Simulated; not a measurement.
Rows from a G0W0 calculation on ReSe2 (layers cut from the bulk crystal) (G0W0 on PBEsol, plane waves, PAW; PAW set soft_1; 2×2×1 mesh, 393 empty bands, screening to 28 eV, PAW set soft_1 files), in eV. Spin-orbit coupling is left out.

```
row  k  band   start       Σx  Σc at the solution      Vxc
  A  Γ    v2  -5.123  -20.826               2.140  -19.129
  B  Γ    c3  -3.024  -16.590              -3.057  -20.785
  C  Γ    v1  -5.071  -21.339               1.896  -19.933
  D  Γ    c1  -3.753  -15.059              -2.619  -18.713
  E  Γ    c2  -3.165  -15.167              -2.941  -19.177
  F  Γ    v3  -5.526  -21.750               2.045  -20.199
```

**Question.** Work out each quasiparticle level and how far it moved.

The quasiparticle equation reads E = start + Σx + Σc(E) − Vxc.

| row | E (eV) | shift (eV) |
| --- | --- | --- |
| A | -4.679 | +0.443 |
| B | -1.887 | +1.137 |
| C | -4.580 | +0.491 |
| D | -2.718 | +1.035 |
| E | -2.096 | +1.069 |
| F | -5.032 | +0.494 |

The gap over the computed points goes from 1.32 eV to 1.86 eV.

Limits: not at the basis limit; coarse mesh for a sheet; no spin polarisation; d states lean on the start; no spin-orbit coupling.

Run time: 3.3 min on 4 threads of Arm Neoverse V2, shared host (G0W0, PBEsol, ReSe2, 12 atoms, k-mesh 2×2×1, cutoff 420 eV, 393 empty bands, screening cutoff 28 eV, contour deformation).

[Paths, hosts, dates, memory and timing lines, banners, echoed tables and standing remarks are left out of the program output.]

[Logs are printed without paths, hosts, clocks, repeated set-up lines and the standing remarks that a program may print on its own settings, such as how far it seeks lower states.]

[Runs of the session that timed out or met a known fault of the program may be left out.]

[Cells called generated may have been cut or substituted from an entry of the Crystallography Open Database or the Materials Project.]

[Hosts, paths, dates, database ids (printed as entryN), source tags and the programs' standing remarks are cut or masked in the printed files.]
